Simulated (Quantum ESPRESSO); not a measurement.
### CsLiMoO4 (F-43m): modes at Γ and the response to a field

The structure is cubic, space group F-43m (No. 216). Conventional cell: a = 8.252 Å, b = 8.252 Å, c = 8.252 Å, α = 90.00°, β = 90.00°, γ = 90.00°. Cs has 12 O at 3.43 Å nearest. Li has 4 O at 1.82 Å nearest. Nearest to Mo lie 4 O at 1.75 Å. Nearest to O lie 1 Mo at 1.75 Å and 1 Li at 1.82 Å and 3 Cs at 3.43 Å. Farther neighbours and most contacts between anions are not listed.

- method: DFT LDA, scalar-relativistic, plane waves, PseudoDojo norm-conserving pseudopotentials
- program: Quantum ESPRESSO 7.5
- settings of one run: cutoff 84 Ry, 4×4×4 k-mesh, fixed occupations, response threshold 1.00e-18, field response on, q point (0, 0, 0)
- notes: Left out of this account: PBE with PseudoDojo NC, since it is gradient-corrected and no frozen-mode check or second program bears its response out; PBEsol with PseudoDojo NC, since it is gradient-corrected and no frozen-mode check or second program bears its response out. What is said of the levels holds for those shown. These are harmonic frequencies at zero temperature: anharmonic shifts and linewidths and thermal expansion are left out. Spin-orbit coupling is left out, which can matter for the heavy elements here. The structure comes from a database and need not be the phase that is stable at ambient conditions.
- space group after relaxation: F-43m
- volume per atom: 20.1 Å³
- gap on the k-mesh: 4.48 eV
- highest optical zone-centre mode (no LO-TO term): 973.9 cm⁻¹
- lowest optical zone-centre mode: -95.6 cm⁻¹
- highest mode moved by the LO-TO term: 963.3 cm⁻¹
- mean high-frequency dielectric constant: 2.66
- largest Born charge in size (third of the trace): 3.30 e
- imaginary optical modes at the zone centre (no q mesh in this session): yes

At the LDA level the optical modes of CsLiMoO4 (F-43m) at the zone centre (no LO-TO term) run from 96i to 974 cm⁻¹, so the structure is a saddle point, with 3 modes beyond 10i cm⁻¹ there. Along the directions run, the highest mode that the macroscopic field moves lies at 963 cm⁻¹.

Measured cost of this study's runs, whether or not they are used above (LDA, CsLiMoO4, 7 atoms, k-mesh 4×4×4), on shared hosts:

| program | run | cutoff | hardware | runs | wall time |
| --- | --- | --- | --- | --- | --- |
| Quantum ESPRESSO's pw.x | SCF | 84 Ry | 4 MPI ranks of Arm Neoverse V1 | 2 | 25 to 33 s each |
| Quantum ESPRESSO's pw.x | cell relaxation | 101 Ry | 4 MPI ranks of Arm Neoverse V1 | 1 | 3.8 min |
| Quantum ESPRESSO's ph.x | phonons by linear response | 84 Ry | 4 MPI ranks of Arm Neoverse V1 | 1 | 36 min |
| Quantum ESPRESSO's dynmat.x | zone-centre modes, IR and Raman | 84 Ry | 1 thread of Arm Neoverse V1 | 2 | 0.45 to 0.46 s each |

Each time is that of one step. Some steps read the files of earlier runs, which need not all be listed here.

[Hosts, paths, dates, database ids (printed as entryN), source tags and the programs' standing remarks are cut or masked in the printed files.]
